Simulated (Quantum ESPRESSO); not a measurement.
## Strain and the band edges of NaCoO2

What does a small strain do to the gap and valleys of NaCoO2? The cell was relaxed beforehand at this level; its volume lies 12.7 % under that of the starting entry.

Method: DFT PBEsol, scalar-relativistic, plane waves, PseudoDojo stringent norm-conserving pseudopotentials, in Quantum ESPRESSO 7.5.

## Step 1: The structure

It takes space group P-3m1 (No. 164, trigonal). The conventional cell has a = 2.860 Å, b = 2.860 Å, c = 5.324 Å, α = 90.00°, β = 90.00°, γ = 120.00°. Nearest to Na lie 6 O at 2.36 Å. Nearest to Co lie 6 O at 1.92 Å. O has 3 Co at 1.92 Å and 3 Na at 2.36 Å nearest. Farther neighbours and most contacts between anions are not listed.

## Step 2: Ground state

The self-consistent density of the unstrained cell, on which its band runs build.

scf.in reads:

```
&CONTROL
  calculation = 'scf'
  prefix      = 'x'
  outdir      = './tmp'
  pseudo_dir  = './pseudo'
  tprnfor     = .true.
  tstress     = .true.
/
&SYSTEM
  ibrav       = 0
  nat         = 4
  ntyp        = 3
  ecutwfc     = 104.0
  occupations = 'fixed'
  nbnd        = 21
/
&ELECTRONS
  conv_thr         = 1.0d-12
  mixing_beta      = 0.7
  electron_maxstep = 100
/
ATOMIC_SPECIES
 Na     22.9898  Na.upf
 Co     58.9332  Co.upf
 O      15.9990  O.upf
CELL_PARAMETERS angstrom
     2.860070020    0.000000000    0.000000000
    -1.430035010    2.476893293    0.000000000
     0.000000000    0.000000000    5.323643106
ATOMIC_POSITIONS crystal
 Na     0.000000000   0.000000000   0.500000000
 Co     0.000000000   0.000000000   0.000000000
 O      0.333333333   0.666666667   0.184570054
 O      0.666666667   0.333333333   0.815429946
K_POINTS automatic
 9 9 4 0 0 0
```

Launch:

```sh
OMP_NUM_THREADS=1 mpirun -n 4 pw.x -nk 4 -in scf.in > scf.out
```

Log:

```text
Program PWSCF v.7.5

     This program is part of the open-source Quantum ESPRESSO suite
     for quantum simulation of materials; please cite
         "P. Giannozzi et al., J. Phys.:Condens. Matter 21 395502 (2009);
         "P. Giannozzi et al., J. Phys.:Condens. Matter 29 465901 (2017);
         "P. Giannozzi et al., J. Chem. Phys. 152 154105 (2020);
     in publications or presentations arising from this work. More details at

     Message from routine setup:
[...]
Total force =     0.000012     Total SCF correction =     0.000000

     Computing stress (Cartesian axis) and pressure

          total   stress  (Ry/bohr**3)                   (kbar)     P=       -0.41
  -0.00000250  -0.00000000   0.00000000           -0.37       -0.00        0.00
   0.00000000  -0.00000250   0.00000000            0.00       -0.37        0.00
   0.00000000   0.00000000  -0.00000334            0.00        0.00       -0.49

     Writing all to output data dir ./tmp/x.save/ :
     XML data file, charge density, pseudopotentials, collected wavefunctions

   JOB DONE.
[key lines of the parts left out:]
!    total energy              =    -464.94745593 Ry
convergence has been achieved in  14 iterations
```

Wall time 25 s (4 MPI ranks of Arm Neoverse V1, shared host); peak memory 0.09 GiB.

This run has no spin polarisation, although Co can carry a moment.

A gap read on the k-mesh alone can miss the band edges.

Numbers from this step:

| Quantity | Value |
| --- | --- |
| free energy | -6325.9324 eV |
| energy per atom | -1581.4831 eV |
| volume per atom | 9.428 Å³ |
| pressure | -0.041 GPa |
| gap on the ground-state mesh | 0.8870 eV |

At this level the gap is 0.89 eV on the k-mesh of the self-consistent run, which can miss the band edges.

## Step 3: Curvature at the band edges

Central differences along 13 directions give the curvature at each extremum. Two step lengths are used, which the caption names.

bands.in reads:

```
&CONTROL
  verbosity = 'high'
  calculation = 'bands'
  prefix      = 'x'
  outdir      = './tmp'
  pseudo_dir  = './pseudo'
/
&SYSTEM
  nbnd = 29
  ibrav       = 0
  nat         = 4
  ntyp        = 3
  ecutwfc     = 104.0
  occupations = 'fixed'
/
&ELECTRONS
  diago_full_acc = .true.
  diago_thr_init = 1.0d-9
  conv_thr         = 1.0d-12
  mixing_beta      = 0.7
  electron_maxstep = 100
/
ATOMIC_SPECIES
 Na     22.9898  Na.upf
 Co     58.9332  Co.upf
 O      15.9990  O.upf
CELL_PARAMETERS angstrom
     2.860070020    0.000000000    0.000000000
    -1.430035010    2.476893293    0.000000000
     0.000000000    0.000000000    5.323643106
ATOMIC_POSITIONS crystal
 Na     0.000000000   0.000000000   0.500000000
 Co     0.000000000   0.000000000   0.000000000
 O      0.333333333   0.666666667   0.184570054
 O      0.666666667   0.333333333   0.815429946
K_POINTS crystal
 159
   0.000000000  0.266062565  0.331927312 1
   0.018207771  0.256958679  0.331927312 1
   0.000000000  0.281830957  0.331927312 1
   0.000000000  0.266062565  0.365818676 1
   0.012874839  0.270775083  0.331927312 1
   0.012874839  0.248475208  0.331927312 1
   0.012874839  0.259625146  0.355892125 1
   0.012874839  0.259625146  0.307962498 1
      [... 151 more points cut here ...]
```

Launch:

```sh
OMP_NUM_THREADS=1 mpirun -n 4 pw.x -nk 4 -in bands.in > bands.out
```

Log:

```text
[banner, memory and clock lines left out]
Program PWSCF v.7.5

     Atomic positions and unit cell read from directory:
     ./tmp/x.save/

     Message from routine setup:
     using ibrav=0 with symmetry is DISCOURAGED, use correct ibrav instead

     G-vector sticks info

     bravais-lattice index     =            0
     lattice parameter (alat)  =       5.4047  a.u.
     unit-cell volume          =     254.5010 (a.u.)^3
     number of atoms/cell      =            4
     number of atomic types    =            3
     number of electrons       =        38.00
[...]
k = 0.0000 0.3254 0.1783 (  4562 PWs)   bands (ev):

[...]
22.9805  25.0012  27.0033  28.9684  29.0728

          k = 0.0000 0.3072 0.1965 (  4557 PWs)   bands (ev):

[...]
22.9746  25.1255  27.0560  29.0330  29.0390

     [... levels at further points cut ...]
          k = 0.1216 0.1532-0.2896 (  4547 PWs)   bands (ev):

[...]
-8.6061  -7.3419   4.8674   5.0121   5.6708   7.2132   7.7993   7.9887
    10.1751  10.3664  11.0321  12.2452  12.8060  16.3649  19.0256  21.2931
    24.4817  27.0074  27.2283  28.5305  29.1929

     XML data file, pseudopotentials, collected wavefunctions
```

Run time: 40 s. Hardware: 4 MPI ranks; peak memory 0.09 GiB.

Numbers from this step:

* gap: 0.7688 eV
* least direct gap at the extrema: 0.817 eV

Principal masses from central differences at 0.008 and 0.03 1/Å; none where several bands meet, where no mass tensor could be fitted or where the gap at the point is too small for a parabola; 0.04 and 0.08 1/Å away from Γ, extrapolated to zero step, since the plane-wave count jumps with k; further search points (duplicates, points on the flank of a listed extremum, points without a mass tensor) are left out. Band extrema:

```
      band          point  k1      k2      k3  valleys in the zone  degeneracy  E - E_VBM (eV)  direct gap there (eV)  m1 (m_e)  m2 (m_e)  m3 (m_e)  DOS mass of one valley (m_e)  conductivity mass (m_e)  non-parabolicity (1/eV)
conduction  (0,0.27,0.33)   0  0.2661  0.3319                    6           1          0.7688                  0.817     0.619      1.28      1.43                          1.04                     0.97                        -
   valence  (0,0.18,0.44)   0   0.185  0.4385                    6           1               0                  1.037      1.75      4.37      12.9                          4.63                     3.42                        -
```

The refined gap is 0.769 eV, 118 meV under the value on the ground-state mesh, which misses an extremum.

## Step 4: Ground state of the strained cell: uniform, +1 %

Uniform scaling of the cell gives the volume potentials and the stiffness against it.

The cell differs from the one that the last finished run ended in (a 2.860 → 2.889 Å, b 2.860 → 2.889 Å, c 5.324 → 5.377 Å).

relax.in reads:

```
&CONTROL
  calculation   = 'relax'
  prefix        = 'x'
  outdir        = './tmp'
  pseudo_dir    = './pseudo'
  tprnfor       = .true.
  tstress       = .true.
  forc_conv_thr = 1.5d-04
  etot_conv_thr = 1.0d-06
  nstep         = 40
/
&SYSTEM
  ibrav       = 0
  nat         = 4
  ntyp        = 3
  ecutwfc     = 104.0
  occupations = 'fixed'
  nbnd        = 21
/
&ELECTRONS
  conv_thr         = 1.0d-10
  mixing_beta      = 0.7
  electron_maxstep = 100
/
&IONS
/
ATOMIC_SPECIES
 Na     22.9898  Na.upf
 Co     58.9332  Co.upf
 O      15.9990  O.upf
CELL_PARAMETERS angstrom
     2.888670720    0.000000000    0.000000000
    -1.444335360    2.501662226    0.000000000
     0.000000000    0.000000000    5.376879537
ATOMIC_POSITIONS crystal
 Na     0.000000000   0.000000000   0.500000000
 Co     0.000000000   0.000000000   0.000000000
 O      0.333333333   0.666666667   0.184570054
 O      0.666666667   0.333333333   0.815429946
K_POINTS automatic
 9 9 4 0 0 0
```

Launch:

```sh
OMP_NUM_THREADS=1 mpirun -n 4 pw.x -nk 4 -in relax.in > relax.out
```

Log:

```text
[banner, memory and clock lines left out]
Program PWSCF v.7.5

     Message from routine setup:
     using ibrav=0 with symmetry is DISCOURAGED, use correct ibrav instead

     G-vector sticks info

     bravais-lattice index     =            0
     lattice parameter (alat)  =       5.4588  a.u.
     unit-cell volume          =     262.2126 (a.u.)^3
     number of atoms/cell      =            4
     number of atomic types    =            3
     number of electrons       =        38.00
[...]
bfgs converged in   5 scf cycles and   4 bfgs steps
     (criteria: energy <  1.0E-06 Ry, force <  1.5E-04 Ry/Bohr)

     End of BFGS Geometry Optimization

     Final energy             =    -464.9463628093 Ry

     File ./tmp/x.bfgs deleted, as requested
Begin final coordinates

ATOMIC_POSITIONS (crystal)
[...]
O                0.3333333330        0.6666666670        0.1818883756
O                0.6666666670        0.3333333330        0.8181116244
End final coordinates

     XML data file, charge density, pseudopotentials, collected wavefunctions
[key lines of the parts left out:]
!    total energy              =    -464.94636281 Ry
convergence has been achieved in   4 iterations
```

Wall time 76 s (4 MPI ranks); peak memory 0.17 GiB.

The steps of the relaxation:

```
step  energy less that of the first step (eV)  largest force (eV/Å)
   1                                   0.0000                0.2590
   2                                  -0.0023                0.1637
   3                                  -0.0036                0.0582
   4                                  -0.0037                0.0003
   5                                  -0.0037                0.0002
```

The atoms that moved most (Å):

```
atom     dx     dy      dz  length
  O4  0.000  0.000   0.014   0.014
  O3  0.000  0.000  -0.014   0.014
```

The relaxation ends 0.9 meV an atom lower, with a largest force of 1.7e-4 eV/Å.

## Step 5: Strained cell: uniform, +1 %

The levels at the band extrema in this cell.

bands.in reads:

```
&CONTROL
  verbosity = 'high'
  calculation   = 'bands'
  prefix        = 'x'
  outdir        = './tmp'
  pseudo_dir    = './pseudo'
/
&SYSTEM
  nbnd = 26
  ibrav       = 0
  nat         = 4
  ntyp        = 3
  ecutwfc     = 104.0
  occupations = 'fixed'
/
&ELECTRONS
  diago_full_acc = .true.
  diago_thr_init = 1.0d-9
  conv_thr         = 1.0d-10
  mixing_beta      = 0.7
  electron_maxstep = 100
/
ATOMIC_SPECIES
 Na     22.9898  Na.upf
 Co     58.9332  Co.upf
 O      15.9990  O.upf
CELL_PARAMETERS angstrom
     2.888670720    0.000000000    0.000000000
    -1.444335360    2.501662226    0.000000000
     0.000000000    0.000000000    5.376879537
ATOMIC_POSITIONS crystal
 Na     0.000000000   0.000000000   0.500000000
 Co     0.000000000   0.000000000   0.000000000
 O      0.333333333   0.666666667   0.181888376
 O      0.666666667   0.333333333   0.818111624
K_POINTS crystal
 6
  -0.266062565  0.266062565 -0.331927312 1
   0.000000000 -0.266062565 -0.331927312 1
  -0.266062565  0.000000000  0.331927312 1
  -0.185021868  0.185021868 -0.438477717 1
   0.000000000 -0.185021868 -0.438477717 1
  -0.185021868  0.000000000  0.438477717 1
```

Launch:

```sh
OMP_NUM_THREADS=1 mpirun -n 4 pw.x -nk 4 -in bands.in > bands.out
```

Log:

```text
[banner, memory and clock lines left out]
Program PWSCF v.7.5

     Atomic positions and unit cell read from directory:
     ./tmp/x.save/

     Message from routine setup:
     using ibrav=0 with symmetry is DISCOURAGED, use correct ibrav instead

     G-vector sticks info

     bravais-lattice index     =            0
     lattice parameter (alat)  =       5.4588  a.u.
     unit-cell volume          =     262.2126 (a.u.)^3
     number of atoms/cell      =            4
     number of atomic types    =            3
     number of electrons       =        38.00
[...]
k = 0.0000-0.3072-0.1783 (  4691 PWs)   bands (ev):

[...]
22.3846  24.4438

          k =-0.2661-0.1536 0.1783 (  4691 PWs)   bands (ev):

[...]
22.3846  24.4438

          k =-0.1850 0.1068-0.2356 (  4687 PWs)   bands (ev):

[...]
23.4822  25.7098

     [... levels at further points cut ...]
          k =-0.1850-0.1068 0.2356 (  4687 PWs)   bands (ev):

[...]
-8.8775  -7.6418   4.4522   4.7665   5.3554   6.5947   7.5285   7.6335
     9.6843  10.0433  10.6107  11.6065  12.3621  15.7432  18.5042  20.8466
    23.4822  25.7098

     XML data file, pseudopotentials, collected wavefunctions
```

The job ended after 2.5 s (4 MPI ranks; peak memory 0.17 GiB).

From the highest filled level of the list; bands 1 to 19 are filled. Levels at the listed points:

```
     k1       k2       k3  band 17 (eV)  band 18 (eV)  band 19 (eV)  band 20 (eV)  band 21 (eV)  band 22 (eV)
-0.2661   0.2661  -0.3319       -0.9362       -0.4238       -0.0608        0.7137         1.691         5.573
      0  -0.2661  -0.3319       -0.9362       -0.4238       -0.0608        0.7137         1.691         5.573
-0.2661        0   0.3319       -0.9362       -0.4238       -0.0608        0.7137         1.691         5.573
 -0.185    0.185  -0.4385       -0.9264       -0.5675             0        0.9958         1.751         5.132
      0   -0.185  -0.4385       -0.9264       -0.5675             0        0.9958         1.751         5.132
 -0.185        0   0.4385       -0.9264       -0.5675             0        0.9958         1.751         5.132
```

## Step 6: Ground state of the strained cell: uniform, -1 %

The same strain reversed: the difference of the two runs gives the linear term.

The cell differs from the one that the last finished run ended in (a 2.889 → 2.831 Å, b 2.889 → 2.831 Å, c 5.377 → 5.270 Å).

relax.in: that of step 4 with these lines changed.

```diff
@@ -31,5 +31,5 @@
 CELL_PARAMETERS angstrom
-     2.888670720    0.000000000    0.000000000
-    -1.444335360    2.501662226    0.000000000
-     0.000000000    0.000000000    5.376879537
+     2.831469319    0.000000000    0.000000000
+    -1.415734660    2.452124360    0.000000000
+     0.000000000    0.000000000    5.270406675
 ATOMIC_POSITIONS crystal
```

Launch:

```sh
OMP_NUM_THREADS=1 mpirun -n 4 pw.x -nk 4 -in relax.in > relax.out
```

Log:

```text
[banner, memory and clock lines left out]
Program PWSCF v.7.5

     Message from routine setup:
     using ibrav=0 with symmetry is DISCOURAGED, use correct ibrav instead

     G-vector sticks info

     bravais-lattice index     =            0
     lattice parameter (alat)  =       5.3507  a.u.
     unit-cell volume          =     246.9421 (a.u.)^3
     number of atoms/cell      =            4
     number of atomic types    =            3
     number of electrons       =        38.00
[...]
bfgs converged in   5 scf cycles and   4 bfgs steps
     (criteria: energy <  1.0E-06 Ry, force <  1.5E-04 Ry/Bohr)

     End of BFGS Geometry Optimization

     Final energy             =    -464.9462637230 Ry

     File ./tmp/x.bfgs deleted, as requested
Begin final coordinates

ATOMIC_POSITIONS (crystal)
[...]
O                0.3333333330        0.6666666670        0.1872393796
O                0.6666666670        0.3333333330        0.8127606204
End final coordinates

     XML data file, charge density, pseudopotentials, collected wavefunctions
[key lines of the parts left out:]
!    total energy              =    -464.94626372 Ry
convergence has been achieved in   4 iterations
```

Wall time 74 s (4 MPI ranks); peak memory 0.17 GiB.

Step by step:

```
step  energy less that of the first step (eV)  largest force (eV/Å)
   1                                   0.0000                0.2887
   2                                  -0.0027                0.1662
   3                                  -0.0040                0.0325
   4                                  -0.0041                0.0002
   5                                  -0.0041                0.0001
```

The atoms that moved most (Å):

```
atom     dx     dy      dz  length
  O3  0.000  0.000   0.014   0.014
  O4  0.000  0.000  -0.014   0.014
```

Final coordinates:

```cif
data_structure
_symmetry_space_group_name_H-M 'P 1'
_symmetry_Int_Tables_number 1
_cell_length_a 2.8315
_cell_length_b 2.8315
_cell_length_c 5.2704
_cell_angle_alpha 90.000
_cell_angle_beta 90.000
_cell_angle_gamma 120.000
_cell_volume 36.59
loop_
_atom_site_label
_atom_site_type_symbol
_atom_site_fract_x
_atom_site_fract_y
_atom_site_fract_z
_atom_site_occupancy
Na1 Na 0.00000 0.00000 0.50000 1
Co2 Co 0.00000 0.00000 0.00000 1
O3 O 0.33333 0.66667 0.18724 1
O4 O 0.66667 0.33333 0.81276 1
```

The relaxation ends 1.0 meV an atom lower, with a largest force of 9.8e-5 eV/Å.

## Step 7: Strained cell: uniform, -1 %

bands.in: that of step 5 with these lines changed.

```diff
@@ -27,5 +27,5 @@
 CELL_PARAMETERS angstrom
-     2.888670720    0.000000000    0.000000000
-    -1.444335360    2.501662226    0.000000000
-     0.000000000    0.000000000    5.376879537
+     2.831469319    0.000000000    0.000000000
+    -1.415734660    2.452124360    0.000000000
+     0.000000000    0.000000000    5.270406675
 ATOMIC_POSITIONS crystal
@@ -33,4 +33,4 @@
  Co     0.000000000   0.000000000   0.000000000
- O      0.333333333   0.666666667   0.181888376
- O      0.666666667   0.333333333   0.818111624
+ O      0.333333333   0.666666667   0.187239380
+ O      0.666666667   0.333333333   0.812760620
 K_POINTS crystal
```

Launch:

```sh
OMP_NUM_THREADS=1 mpirun -n 4 pw.x -nk 4 -in bands.in > bands.out
```

Log:

```text
[banner, memory and clock lines left out]
Program PWSCF v.7.5

     Atomic positions and unit cell read from directory:
     ./tmp/x.save/

     Message from routine setup:
     using ibrav=0 with symmetry is DISCOURAGED, use correct ibrav instead

     G-vector sticks info

     bravais-lattice index     =            0
     lattice parameter (alat)  =       5.3507  a.u.
     unit-cell volume          =     246.9421 (a.u.)^3
     number of atoms/cell      =            4
     number of atomic types    =            3
     number of electrons       =        38.00
[...]
k = 0.0000-0.3072-0.1783 (  4425 PWs)   bands (ev):

[...]
23.8213  25.7740

          k =-0.2661-0.1536 0.1783 (  4425 PWs)   bands (ev):

[...]
23.8213  25.7740

          k =-0.1850 0.1068-0.2356 (  4419 PWs)   bands (ev):

[...]
24.7919  27.0546

     [... levels at further points cut ...]
          k =-0.1850-0.1068 0.2356 (  4419 PWs)   bands (ev):

[...]
-8.2184  -7.0041   5.0960   5.4110   6.0880   7.3155   8.3071   8.3740
    10.5057  10.9221  11.4970  12.5771  13.3266  17.2387  19.9036  22.0986
    24.7919  27.0546

     XML data file, pseudopotentials, collected wavefunctions
```

It took 2.6 s on 4 MPI ranks; peak memory 0.17 GiB; 10 s of CPU time.

From the highest filled level of the list; bands 1 to 19 are filled. Levels at the listed points:

```
     k1       k2       k3  band 17 (eV)  band 18 (eV)  band 19 (eV)  band 20 (eV)  band 21 (eV)  band 22 (eV)
-0.2661   0.2661  -0.3319        -1.026       -0.4124       -0.0352        0.8269         1.769          6.18
      0  -0.2661  -0.3319        -1.026       -0.4124       -0.0352        0.8269         1.769          6.18
-0.2661        0   0.3319        -1.026       -0.4124       -0.0352        0.8269         1.769          6.18
 -0.185    0.185  -0.4385       -0.9912       -0.5748             0          1.08          1.83         5.742
      0   -0.185  -0.4385       -0.9912       -0.5748             0          1.08          1.83         5.742
 -0.185        0   0.4385       -0.9912       -0.5748             0          1.08          1.83         5.742
```

(Continued in part 2 of 3.)

[Launcher and loader lines and one remark on files are left out of these logs.]

[Logs are printed without paths, hosts, clocks, repeated set-up lines and the standing remarks that a program may print on its own settings, such as how far it seeks lower states.]

[Hosts, paths, dates, database ids (printed as entryN), source tags and the programs' standing remarks are cut or masked in the printed files.]
